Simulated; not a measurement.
# MgSiP2 (I-42d): the LDA gap against the wavefunction cutoff

Wanted: the cheapest wavefunction cutoff that holds the LDA gap of MgSiP2 (I-42d).

Calculated with an electronic-structure code; DFT, LDA, plane waves, PAW; PAW set soft_1.

Report form: the programs' logs are mostly left out.

**1. Starting point**

The structure is tetragonal, space group I-42d (No. 122). Conventional cell: a = 5.721 Å, b = 5.721 Å, c = 10.095 Å, α = 90.00°, β = 90.00°, γ = 90.00°. Mg has 4 P at 2.54 Å nearest. Nearest to Si lie 4 P at 2.25 Å. Nearest to P lie 2 Si at 2.25 Å and 2 Mg at 2.54 Å. Farther neighbours are not listed.

Geometry: measured cell, ions relaxed with LDA. The runs that relaxed it are not among those shown.

**2. Wavefunction cutoff: 190 eV**

input.yaml reads:

```yaml
crystal:
  lattice:
    - [-2.8605, 2.8605, 5.0475]
    - [2.8605, -2.8605, 5.0475]
    - [2.8605, 2.8605, -5.0475]
  atoms:
    - { symbol: Mg, position: [0.5, 0.5, 0.0] }
    - { symbol: Mg, position: [0.25, 0.75, 0.5] }
    - { symbol: Si, position: [0.0, 0.0, 0.0] }
    - { symbol: Si, position: [0.75, 0.25, 0.5] }
    - { symbol: P, position: [0.375, 0.3328759064, 0.4578759064] }
    - { symbol: P, position: [0.6671240936, 0.125, 1.0421240936] }
    - { symbol: P, position: [0.875, 0.9171240936, 0.5421240936] }
    - { symbol: P, position: [0.0828759064, 0.625, -0.0421240936] }
kpoints:
  mp_grid: { grid: [6, 6, 6] }
  band_path:
    path:
      - [0.0, 0.0, 0.0]
      - [0.0, 0.0, 0.5]
      - [0.25, 0.25, 0.25]
      - [0.0, 0.5, 0.0]
      - [0.5, 0.5, -0.5]
      - [0.33029181, 0.66970819, -0.33029181]
      - [-0.33029181, 0.33029181, 0.33029181]
      - [-0.16058362, 0.16058362, 0.5]
    npoints: 1
hamiltonian:
  xc: lda
  pseudopotentials: { kind: paw, paw: { folder: soft_1 }, xc_functional: pbe }
scf:
  occupations: { method: fermi_dirac, width: 0.02 }
  n_extra_bands: 6
  max_iter: 80
output:
  eigenvalues: true
  write_density: true
  write_potential: true
  elf: true
  volumetric_format: npy
basis:
  ecutwfc: 190.0
```

The run is started by

```sh
dft run input.yaml --threads 3 --pin off --max-ram 92160MiB --backend cuda --events-out ev --progress --plain --runs-dir out --devices 1 --max-vram 13GiB
```

Run time: 9.8 s. Hardware: 1 × NVIDIA H100 80GB HBM3 (shared by 6 runs) with 3 threads of AMD EPYC 7R13 (Zen 3), shared host; peak memory 0.88 GiB; 3.5 s of CPU time.

This step gave:

```yaml
gap: 1.218 eV
valence_top_at: Γ
conduction_bottom_at: Γ
least_direct_gap: 1.218 eV
```

The gap is direct, at Γ.

**3. Wavefunction cutoff: 290 eV**

Changes to input.yaml since step 2:

```diff
@@ -31,3 +31,3 @@
 scf:
-  occupations: { method: fermi_dirac, width: 0.02 }
+  occupations: { method: fixed }
   n_extra_bands: 6
@@ -36,7 +36,3 @@
   eigenvalues: true
-  write_density: true
-  write_potential: true
-  elf: true
-  volumetric_format: npy
 basis:
-  ecutwfc: 190.0
+  ecutwfc: 290.0
```

It took 13 s on 1 × NVIDIA H100 80GB HBM3 (shared by 6 runs) with 3 threads; peak memory 0.84 GiB; 4.4 s of CPU time.

This step gave:

| Item | Value |
| --- | --- |
| gap | 1.159 eV |
| valence top at | Γ |
| conduction bottom at | Γ |
| least direct gap | 1.159 eV |

The gap is 1.159 eV, −0.059 eV from the run before at this level.

**4. Wavefunction cutoff: 420 eV (the default)**

input.yaml, the sections that differ from step 3:

```yaml
kpoints:
  mp_grid: { grid: [6, 6, 6] }
  band_path:
    path:
      - [[0.0, 0.0, 0.0], [0.0, 0.0, 0.5], [0.25, 0.25, 0.25], [0.0, 0.5, 0.0], [0.0, 0.0, 0.0], [0.5, 0.5, -0.5], [0.33029181, 0.66970819, -0.33029181]]
      - [[-0.33029181, 0.33029181, 0.33029181], [0.0, 0.0, 0.0]]
      - [[0.0, 0.0, 0.5], [-0.16058362, 0.16058362, 0.5]]
      - [[0.5, 0.5, -0.16058362], [0.5, 0.5, -0.5]]
    npoints: 10
scf:
  occupations: { method: fermi_dirac, width: 0.02 }
  n_extra_bands: 6
output:
  eigenvalues: true
  write_density: true
  write_potential: true
  elf: true
  volumetric_format: npy
# crystal, hamiltonian: as in step 3
# basis: removed
```

Elapsed: 15 s, on 1 × NVIDIA H100 80GB HBM3 (shared by 6 runs) with 3 threads; peak memory 0.9 GiB; 10 s of CPU time.

This step gave:

```
gap                  : 1.153 eV
valence top at       : Γ
conduction bottom at : Γ
least direct gap     : 1.153 eV
```

The gap is 1.153 eV, −0.006 eV from the run before at this level.

**5. Wavefunction cutoff: 630 eV**

input.yaml, the sections that differ from step 4:

```yaml
kpoints:
  mp_grid: { grid: [6, 6, 6] }
  band_path:
    path:
      - [0.0, 0.0, 0.0]
      - [0.0, 0.0, 0.5]
      - [0.25, 0.25, 0.25]
      - [0.0, 0.5, 0.0]
      - [0.5, 0.5, -0.5]
      - [0.33029181, 0.66970819, -0.33029181]
      - [-0.33029181, 0.33029181, 0.33029181]
      - [-0.16058362, 0.16058362, 0.5]
    npoints: 1
scf:
  occupations: { method: fixed }
  n_extra_bands: 6
  max_iter: 80
output:
  eigenvalues: true
basis:
  ecutwfc: 630.0
# crystal, hamiltonian: as in step 4
```

The job ended after 11 s (1 × NVIDIA H100 80GB HBM3 (shared by 6 runs) with 3 threads; peak memory 0.87 GiB; 3.8 s of CPU time).

This step gave:

* gap: 1.153 eV
* valence top at: Γ
* conduction bottom at: Γ
* least direct gap: 1.153 eV

The gap is 1.153 eV, as in the run before at this level.

**6. The series**

Differences are against the last row; a negative gap means that bands overlap, and a run with a band path holds that path's time. Times are wall times on 1 × NVIDIA H100 80GB HBM3 (shared by 6 runs) with 3 threads of AMD EPYC 7R13 (Zen 3), shared host, good to a factor of about two.

```
wavefunction cutoff  gap (eV)  direct gap (eV)  gap error (eV)  energy error (meV/atom)  irreducible k   time
             190 eV     1.218            1.218          +0.065                  +1078.1             30  9.8 s
             290 eV     1.159            1.159          +0.006                    +31.8             30   13 s
             420 eV     1.153            1.153          +0.000                     +0.6             30   15 s
             630 eV     1.153            1.153          +0.000                     +0.0             30   11 s
```

**7. What came out**

- 190 eV: 1.218 eV
- 290 eV: 1.159 eV
- 420 eV: 1.153 eV
- 630 eV: 1.153 eV

What this shows: The gap holds to 0.02 eV from 290 eV on. At 190 eV the gap is off by +0.065 eV and the energy by +1078 meV/atom.

[Paths, hosts, dates, memory and timing lines, banners, echoed tables and standing remarks are left out of the program output.]

[Logs are printed without paths, hosts, clocks, repeated set-up lines and the standing remarks that a program may print on its own settings, such as how far it seeks lower states.]

[Runs of the session that timed out or met a known fault of the program may be left out.]

[Cells called generated may have been cut or substituted from an entry of the Crystallography Open Database or the Materials Project.]

[Hosts, paths, dates, database ids (printed as entryN), source tags and the programs' standing remarks are cut or masked in the printed files.]
